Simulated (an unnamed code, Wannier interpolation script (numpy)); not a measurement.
# MnRh: cost and accuracy of the Hall conductivities

Cheaper and tighter settings are run for MnRh. Which results move, and what do they cost?

Method: PBE, plane waves, spinors with spin–orbit coupling; Wannier interpolation on the unnamed code's states.

## 1. The structure

Symmetry: Pm-3m, No. 221, cubic system. Conventional cell: a = 3.044 Å, b = 3.044 Å, c = 3.044 Å, α = 90.00°, β = 90.00°, γ = 90.00°. Nearest to Mn lie 8 Rh at 2.64 Å. Rh has 8 Mn at 2.64 Å nearest. Farther neighbours are not listed.

The cell is taken from the Crystallography Open Database. 

## 2. Self-consistent run, the unnamed code

Without spin–orbit coupling the anomalous Hall conductivity of a collinear magnet vanishes, so the run uses two-component states. It also sets the energy scale for the windows of the Wannier step. With the coupling on, the direction of the moments lowers the symmetry and decides which components may be finite. A path through the zone is solved too, as a test for the model.

Starting order: parallel moments, majority spin along (0.00, 0.00, 1.00).

The input, input.yaml:

```yaml
crystal:
  lattice:
    - [3.044, 0.0, 0.0]
    - [0.0, 3.044, 0.0]
    - [0.0, 0.0, 3.044]
  atoms:
    - { symbol: Mn, position: [0.0, 0.0, 0.0], spin: 3.5, spin_axis: [0.0, 0.0, 1.0] }
    - { symbol: Rh, position: [0.5, 0.5, 0.5] }
kpoints:
  mp_grid: { grid: [6, 6, 6] }
  band_path:
    path:
      - [0.0, 0.0, 0.0]
      - [0.0, 0.5, 0.0]
      - [0.5, 0.5, 0.0]
      - [0.0, 0.0, 0.0]
      - [0.5, 0.5, 0.5]
      - [0.0, 0.5, 0.0]
    npoints: 15
scf:
  occupations: { method: fermi_dirac, width: 0.05 }
  n_extra_bands: 22
  max_iter: 120
hamiltonian:
  xc: pbe
  pseudopotentials: { kind: nc_fr }
magnetization:
  noncollinear: true
  spin_orbit: true
basis:
  ecutwfc: 910.0
output:
  write_bands: true
  eigenvalues: true
checkpoint:
  write: ck
```

On the command line:

```sh
> dft run input.yaml --threads 2 --pin off --max-ram 5120MiB --backend cpu --events-out ev --progress --plain --runs-dir out
```

Numbers of over 12 decimals in the logs are rounded to 6 here.

The log of the run:

```text
Warning: basis.ecutwfc = 910 eV is below the records' recommended 1306.14654 eV, and the density's cutoff is lower with it unless basis.ecutrho_ratio is high enough to keep the records' density cutoff: compare with a run at a higher cutoff
scf.n_extra_bands = 22 over 32 filled bands (N_el = 32.0): the run solves 54 bands
Engine: dft, aarch64-unknown-linux-gnu
Pseudopotentials: kind: nc_fr
[...]
k-point 0: bands = [... 28 lower, 17.3562, 17.3734, 18.6853, 18.7588, 18.8258, 20.2931, 20.2940, 21.2099, ... 18 higher]
  k-point 1: bands = [... 28 lower, 17.2435, 17.4837, 18.1126, 18.2548, 18.5495, 19.9559, 20.4151, 20.6270, ... 18 higher]
  k-point 2: bands = [... 28 lower, 17.0844, 17.1988, 17.5943, 17.7954, 18.0150, 19.1589, 19.8040, 19.8862, ... 18 higher]
  k-point 39: bands = [... 28 lower, 17.8164, 17.8700, 18.1967, 18.1970, 18.9962, 18.9967, 21.3965, 21.3969, ... 18 higher]
[key lines of the parts left out:]
SCF converged after 12 iterations
Magnetization: |M| = 4.1624 μB,  M = (-0.0000, -0.0000, +4.1624) μB
Free energy (F): -6154.538940 eV
Fermi energy:    18.518255 eV
```

Run time: 45 s. Hardware: 2 threads of Arm Neoverse V2, shared host; peak memory 0.55 GiB; 88 s of CPU time.

This step gave:

* Fermi energy: 18.52 eV
* magnetization: 4.162 μB

The run ends ferromagnetic, in the typed pattern.

The cutoff lies under the one recommended for these potentials, to save time; total energies need not be converged at it.

## 3. The Wannier set

Hall sums need up to millions of k-points, far too many to solve directly. Wannier functions carry the Hamiltonian from a coarse mesh to any point. States in the frozen window are kept exactly on the mesh, and the wide outer window gives the s and p orbitals states to project on.

Trial orbitals: Mn 4s, Mn 4p, Mn 3d, Rh 5s, Rh 5p and Rh 4d (36 spinor functions). The windows are counted from the Fermi energy of the run before: outer to 42.6 eV above it, frozen to 2.0 eV.

input.yaml, the sections that differ from step 2:

```yaml
kpoints:
  mp_grid: { grid: [6, 6, 6] }
checkpoint:
  read: ck
  post_process_only: true
output:
  wannier:
    kmesh: [4, 4, 4]
    projections:
      - { species: Mn, l: s, shell: 4 }
      - { species: Mn, l: p, shell: 4 }
      - { species: Mn, l: d, shell: 3 }
      - { species: Rh, l: s, shell: 5 }
      - { species: Rh, l: p, shell: 5 }
      - { species: Rh, l: d, shell: 4 }
    seedname: w
    disentanglement:
      window: [10.54, 61.14]
      frozen_window: [10.54, 20.52]
      conv_tol: 1.0e-07
      mix: 0.5
    minimise: true
    conv_tol: 1.0e-05
    max_iter: 1500
    write_tb: true
    ahc: { kmesh: [16, 16, 16], sigma_tolerance_s_per_cm: 10.0 }
# crystal, scf, hamiltonian, magnetization, basis: as in step 2
```

The log of the run:

```text
[...]
Mn: the file doesn't list 4p, so it is added from the neutral free atom
Rh: the file doesn't list 5p, so it is added from the neutral free atom
[...]
Crystal: 2 atoms, lattice volume = 28.206 Å³
Basis set: ecut = 910 eV, 1791 PW (Γ)
Bands: 54, of which v1, the nominal top of the filled ones, is band 32 counted from 1 (31 counted from 0)
Symmetry: 8 space group operations + 8 with time reversal
[...]
k-point 2: bands = [... 28 lower, 17.0844, 17.1988, 17.5943, 17.7954, 18.0150, 19.1589, 19.8040, 19.8862, ... 18 higher]
  k-point 39: bands = [... 28 lower, 17.8164, 17.8700, 18.1967, 18.1970, 18.9962, 18.9967, 21.3965, 21.3969, ... 18 higher]
Wannier search: line search 1 of at most 1500: gauge-dependent spread (as the search counts it) 15.1669087 Å², largest recent change 5.8e0 Å² and fall left 6.0e-2 Å² against conv_tol 1.0e-5 Å², 0 stops escaped
[key lines of the parts left out:]
Magnetization: |M| = 4.1624 μB,  M = (+0.0000, -0.0000, +4.1624) μB
Free energy (F): -6154.538940 eV
Fermi energy:    18.518255 eV
```

Wall time 4.8 min (2 threads); peak memory 0.83 GiB; 9.5 min of CPU time.

Read from the output:

| Property | Result |
| --- | --- |
| gauge-invariant spread | 24.53 Å² |
| total spread | 29.91 Å² |
| line searches of the spread | 32 |
| subspace iterations | 79 |
| mean miss of frozen states between mesh points | 0.004115 eV |

The run warns that some states missed the solver's threshold; the test on the path below shows whether that reached the model.

## 4. Sums over the zone

The Berry curvature peaks sharply where spin–orbit coupling splits states near the Fermi energy, so the sum is repeated on finer meshes, and a temperature smooths the occupation step.

A script picks the subspace from the projections, lowers the spread by a short descent, and takes spin and orbital operators from the orthonormalised projections. Pairs of states closer than 0.02 eV are damped in the spin and orbital sums (the key broadening serves the optics alone). Meshes are rounded to multiples of the Wannier mesh, and the results are averaged over the point group, which imposes its zeros and equalities. The tops of the windows are set anew from the energies on the Wannier mesh. Vectors are given as (σ_yz, σ_zx, σ_xy). The axis is that of the majority spin, which the programs print as a positive magnetization (up less down electrons); the magnetic moment of electrons points against their spin, so papers that count along it give the other sign.

The input, berry.in:

```
seed = w
model = projections
fermi_energy = 18.51826
temperature = 300
threads = 2
electrons = 16
moments = 0.000 0.000 3.307  -0.000 0.000 0.576
meshes = 16 16 16  36 36 36  52 52 52
reduce_mesh = true
outer_window = 10.54 61.00
frozen_window = 10.54 20.52
subspace_iterations = 15
spread_steps = 150
start = atomic
broadening = 0.05
plane = -0.0 -0.5 -0.5  0 1 0  0 0 1
plane_points = 61
node_window = 0.2
node_mesh = 14
tight_binding_limit = true
bands_file = bands.tsv
path = 0 0 0  0 0.5 0  0.5 0.5 0  0 0 0  0.5 0.5 0.5  0 0.5 0
check_window = 1.5
```

On the command line:

```sh
> python berry.py berry.in
```

The log of the run:

```text
Wannier interpolation of Berry-phase quantities

 bands 88, functions 36, k-points 64 (4 4 4), neighbours 6
 states in the outer window: 62 to 71; frozen: 18 to 23
 subspace: Omega_I = 24.5449 A^2 after 15 iterations; least singular value of the projections 5.70e-02; spread descent 40 steps; share on the trial orbitals 0.9871
 total spread 39.6050 A^2
   n      centre (A)                     spread (A^2)
   1    0.0000    0.0000    0.0000     1.3990
   2    0.0000    0.0000    0.0000     1.3888
   3    0.0000    0.0000    0.0000     1.6111
   4    0.0000    0.0000    0.0000     1.7281
   5    0.0000    0.0000    0.0000     1.6111
   6    0.0000    0.0000    0.0000     1.7280
[...]
sums are averaged over 16 operations of the point group (8 with time reversal)
 Fermi level of the model for 16 electrons at 300 K: 18.4704 eV (-48 meV from the typed one)

 bands on the path within 1.5 eV of the Fermi level: miss against the run's own, r.m.s. 14.5 meV, largest 107 meV (1171 levels)
 model ready after 9 s

 anomalous Hall conductivity at the Fermi level (S/cm)
   mesh            T = 0: yz          zx          xy    |  T: yz          zx          xy       seconds   points summed
   16   16   16          0.0         0.0      -634.8  |         0.0         0.0      -538.6       5.1      4096
   36   36   36          0.0         0.0      -697.9  |         0.0         0.0      -739.6       6.0      4800
   52   52   52          0.0         0.0      -698.8  |         0.0         0.0      -551.5      15.3     12544
 mesh 16 16 16: spin Hall z:xy x:yz y:zx     265.9     299.2     100.1; orbital    2141.4    2042.8    2138.4; Nernst   0.000   0.000   1.280
 mesh 36 36 36: spin Hall z:xy x:yz y:zx     393.2     500.1     460.1; orbital    2157.8    2147.0    2074.0; Nernst   0.000   0.000  -0.354
 mesh 52 52 52: spin Hall z:xy x:yz y:zx     308.4     407.7     416.0; orbital    2012.5    1895.4    1885.2; Nernst   0.000   0.000  -0.723
 without the off-diagonal position elements, mesh 36 36 36, at T:         0.0         0.0      -732.5
 largest part removed by the averaging on the shifted mesh 16 16 16 (noise of model and mesh): ahc 132, shc 162, ohc 212

 at the Fermi level, T = 300 K: states below 15.998, density of states 1.531 /eV a cell
 anomalous Nernst conductivity yz zx xy (A/(m K)):     0.000     0.000    -0.723
 plasma energies xx yy zz (eV):    5.806    5.806    5.786
 spin moment of the model (muB):    0.000    0.000    4.097
 orbital moment about the atoms (muB):   0.0000   0.0000   0.0319
 spin Hall conductivity ((hbar/e) S/cm); rows current, columns field
   x         0.0        0.0        0.0
             0.0        0.0      407.7
             0.0     -416.0        0.0
   y         0.0        0.0     -407.7
             0.0        0.0        0.0
           416.0        0.0        0.0
   z         0.0      308.4        0.0
          -308.4        0.0        0.0
             0.0        0.0        0.0
 orbital (atom-centred) Hall conductivity ((hbar/e) S/cm); rows current, columns field
   x         0.0        0.0        0.0
             0.0        0.0     1895.4
             0.0    -1885.2        0.0
   y         0.0        0.0    -1895.4
             0.0        0.0        0.0
          1885.2        0.0        0.0
   z         0.0     2012.5        0.0
         -2012.5        0.0        0.0
             0.0        0.0        0.0
[...]
curvature map on 61 x 61 points: largest |Omega| x y z (A^2)        0.0     2803.2     1218.2

 touching points of neighbouring bands within 0.2 eV: 19 found (10 s; the search isn't exhaustive)
    k (fractional)              lower band  E-EF (eV)  Chern number
   0.2442  -0.4980   0.5000       15      -0.138 line or unresolved
  -0.4980   0.2442   0.5000       15      -0.138 line or unresolved
   0.0558  -0.4837   0.3846       15       0.188 line or unresolved
  -0.4837   0.0558   0.3846       15       0.188 line or unresolved
   0.0558   0.4837   0.3846       15       0.188 line or unresolved
   0.4837   0.0558   0.3846       15       0.188 line or unresolved
   0.1530   0.1529  -0.3868       16      -0.174 line or unresolved
   0.1529  -0.1530  -0.3868       16      -0.174 line or unresolved
  -0.1529   0.1530  -0.3868       16      -0.174 line or unresolved
   0.4837  -0.0558   0.3846       15       0.188 line or unresolved
  -0.0558   0.4837   0.3846       15       0.188 line or unresolved
  -0.1530  -0.1529  -0.3868       16      -0.174 line or unresolved
  -0.1529   0.1530   0.3868       16      -0.174 line or unresolved
   0.1529  -0.1530   0.3868       16      -0.174 line or unresolved
  -0.1530  -0.1529   0.3868       16      -0.174 line or unresolved
  -0.0558   0.4837  -0.3846       15       0.188 line or unresolved
   0.4837  -0.0558  -0.3846       15       0.188 line or unresolved
  -0.2680   0.4676   0.0000       16       0.158 line or unresolved
   0.4676  -0.2680   0.0000       16       0.158 line or unresolved

 done after 53 s
```

The job ended after 53 s (2 threads; peak memory 0.32 GiB).

Counting electrons on the dense mesh moves the Fermi energy by -48 meV from the typed one; the mesh and smearing of the self-consistent run and the miss of the model all enter. All sums of the script use the moved value.

The model follows the run's bands within 1.5 eV of the Fermi energy to 14 meV r.m.s. and 107 meV at worst, inside the 50 and 400 meV that were set as limits.

On the meshes from coarse to fine the Hall conductivity along the spin axis at 300 K reads -539, -740 and -551 S/cm. The last step changes it by about 34 %, so the sum is not converged.

On the meshes from coarse to fine the spin Hall component z:xy at 300 K reads 266, 393 and 308 (hbar/e) S/cm. The last step changes it by about 27 %, so the sum is not converged.

T = 300 K, mesh [52, 52, 52]. Table of anomalous Hall conductivity, xy by shift of the Fermi energy, zero at the neutral filling:

```csv
shift of the Fermi energy (eV),"anomalous Hall conductivity, xy (S/cm)"
-1.50,1276
-1.40,1575
-1.30,1457
-1.20,245
-1.10,-513
-1.00,-771
-0.90,-1437
-0.80,-975
-0.65,-23.1
-0.55,113
-0.45,607
-0.35,-51.7
-0.25,-253
-0.15,-317
-0.05,-605
0.00,-552
0.05,-496
0.15,-551
0.25,-494
0.35,-451
0.45,-549
0.55,-1443
0.65,-787
0.80,-545
0.90,-571
1.00,-448
1.10,-668
1.20,-753
1.30,-466
1.40,-593
1.50,-450
```

T = 300 K, mesh [52, 52, 52]. Spin Hall conductivity, z:xy against shift of the Fermi energy, zero at the neutral filling:

```csv
shift of the Fermi energy (eV),"spin Hall conductivity, z:xy ((hbar/e) S/cm)"
-1.50,98.8
-1.40,176
-1.35,45.9
-1.25,-214
-1.20,71.6
-1.10,564
-1.00,646
-0.95,784
-0.85,669
-0.75,346
-0.70,188
-0.60,38.1
-0.55,49
-0.45,104
-0.35,215
-0.30,252
-0.20,298
-0.10,337
-0.05,356
0.00,308
0.05,269
0.10,280
0.20,293
0.30,221
0.35,236
0.45,450
0.55,287
0.60,225
0.70,-0.8
0.75,-47.4
0.85,-44
0.95,91.6
1.00,150
1.10,27.1
1.20,-69.1
1.25,-59.5
1.35,1.6
1.40,81.8
1.50,251
```

## 5. Self-consistent run, the unnamed code

The chain is run anew with the cutoff, the self-consistent mesh, the Wannier mesh and the top of the frozen window raised together, so their effects aren't told apart.

Starting order: parallel moments, majority spin along (0.00, 0.00, 1.00).

input.yaml, the sections that differ from step 3:

```yaml
kpoints:
  mp_grid: { grid: [7, 7, 7] }
  band_path:
    path:
      - [0.0, 0.0, 0.0]
      - [0.0, 0.5, 0.0]
      - [0.5, 0.5, 0.0]
      - [0.0, 0.0, 0.0]
      - [0.5, 0.5, 0.5]
      - [0.0, 0.5, 0.0]
    npoints: 15
basis:
  ecutwfc: 1040.0
output:
  write_bands: true
  eigenvalues: true
checkpoint:
  write: ck
# crystal, scf, hamiltonian, magnetization: as in step 3
```

On the command line:

```sh
> dft run input.yaml --threads 2 --pin off --max-ram 5120MiB --backend cpu --events-out ev --progress --plain --runs-dir out
```

The log of the run:

```text
[...]
Crystal: 2 atoms, lattice volume = 28.206 Å³
Basis set: ecut = 1040 eV, 2109 PW (Γ)
Bands: 54, of which v1, the nominal top of the filled ones, is band 32 counted from 1 (31 counted from 0)
Symmetry: 8 space group operations + 8 with time reversal
[...]
k-points: 40 of 343 (time reversal used)
[...]
k-point 0: bands = [... 28 lower, 17.3476, 17.3653, 18.6644, 18.7391, 18.8069, 20.2630, 20.2633, 21.1265, ... 18 higher]
  k-point 1: bands = [... 28 lower, 17.1598, 17.4350, 18.2274, 18.3713, 18.5881, 20.0083, 20.3397, 20.6766, ... 18 higher]
  k-point 2: bands = [... 28 lower, 17.3536, 17.3736, 17.5416, 17.6593, 18.1814, 19.3731, 19.9282, 20.0130, ... 18 higher]
  k-point 39: bands = [... 28 lower, 17.5096, 17.5798, 18.1466, 18.1569, 19.1489, 19.1607, 21.2184, 21.2195, ... 18 higher]
[key lines of the parts left out:]
SCF converged after 12 iterations
Magnetization: |M| = 4.0734 μB,  M = (-0.0000, -0.0000, +4.0734) μB
Free energy (F): -6155.165115 eV
Fermi energy:    18.391836 eV
```

Wall time 51 s (2 threads); peak memory 0.64 GiB; 1.7 min of CPU time.

This step gave:

```
Fermi energy  : 18.39 eV
magnetization : 4.073 μB
```

The run ends ferromagnetic, in the typed pattern.

Against the run before, the free energy moves by -313 meV an atom.

## 6. The Wannier set

The Wannier step is made anew for this run.

Trial orbitals: Mn 4s, Mn 4p, Mn 3d, Rh 5s, Rh 5p and Rh 4d (36 spinor functions). The windows are counted from the Fermi energy of the run before: outer to 42.6 eV above it, frozen to 3.0 eV.

input.yaml, the sections that differ from step 5:

```yaml
kpoints:
  mp_grid: { grid: [7, 7, 7] }
checkpoint:
  read: ck
  post_process_only: true
output:
  wannier:
    kmesh: [5, 5, 5]
    projections:
      - { species: Mn, l: s, shell: 4 }
      - { species: Mn, l: p, shell: 4 }
      - { species: Mn, l: d, shell: 3 }
      - { species: Rh, l: s, shell: 5 }
      - { species: Rh, l: p, shell: 5 }
      - { species: Rh, l: d, shell: 4 }
    seedname: w
    disentanglement:
      window: [10.52, 61.01]
      frozen_window: [10.52, 21.39]
      conv_tol: 1.0e-07
      mix: 1.0
    minimise: true
    conv_tol: 1.0e-05
    max_iter: 1500
    write_tb: true
    ahc: { kmesh: [15, 15, 15], sigma_tolerance_s_per_cm: 50.0 }
# crystal, scf, hamiltonian, magnetization, basis: as in step 5
```

The log of the run:

```text
[...]
Mn: the file doesn't list 4p, so it is added from the neutral free atom
Rh: the file doesn't list 5p, so it is added from the neutral free atom
[...]
Crystal: 2 atoms, lattice volume = 28.206 Å³
Basis set: ecut = 1040 eV, 2109 PW (Γ)
Bands: 54, of which v1, the nominal top of the filled ones, is band 32 counted from 1 (31 counted from 0)
Symmetry: 8 space group operations + 8 with time reversal
[...]
k-point 0: bands = [... 28 lower, 17.3476, 17.3653, 18.6644, 18.7391, 18.8069, 20.2630, 20.2633, 21.1265, ... 18 higher]
  k-point 1: bands = [... 28 lower, 17.1598, 17.4350, 18.2274, 18.3713, 18.5881, 20.0083, 20.3397, 20.6766, ... 18 higher]
  k-point 2: bands = [... 28 lower, 17.3536, 17.3736, 17.5416, 17.6593, 18.1814, 19.3731, 19.9282, 20.0130, ... 18 higher]
  k-point 39: bands = [... 28 lower, 17.5096, 17.5798, 18.1466, 18.1569, 19.1489, 19.1607, 21.2184, 21.2195, ... 18 higher]
[...]
[key lines of the parts left out:]
Magnetization: |M| = 4.0734 μB,  M = (-0.0000, +0.0000, +4.0734) μB
Free energy (F): -6155.165115 eV
Fermi energy:    18.391836 eV
```

Run time: 2.4 min. Hardware: 2 threads; peak memory 1 GiB; 4.7 min of CPU time.

This step gave:

```yaml
gauge_invariant_spread: 25.34 Å²
total_spread: 30.93 Å²
line_searches_of_the_spread: 34
subspace_iterations: 48
mean_miss_of_frozen_states_between_mesh_points: 0.002194 eV
```

The run warns that some states missed the solver's threshold; the test on the path below shows whether that reached the model.

[end of part 1 of 2]

[Logs and program files are shortened in this print: banners, set-up blocks, solver, clock and traceback lines can be left out without a mark of their own.]

[Logs are printed without paths, hosts, clocks, repeated set-up lines and the standing remarks that a program may print on its own settings, such as how far it seeks lower states.]

[Hosts, paths, dates, database ids (printed as entryN), source tags and the programs' standing remarks are cut or masked in the printed files.]

[Where a cell is said to come from a database of computed structures, the database is the Materials Project.]

[Lattice constants of own cells that a recipe calls measured were typed without a cited source.]
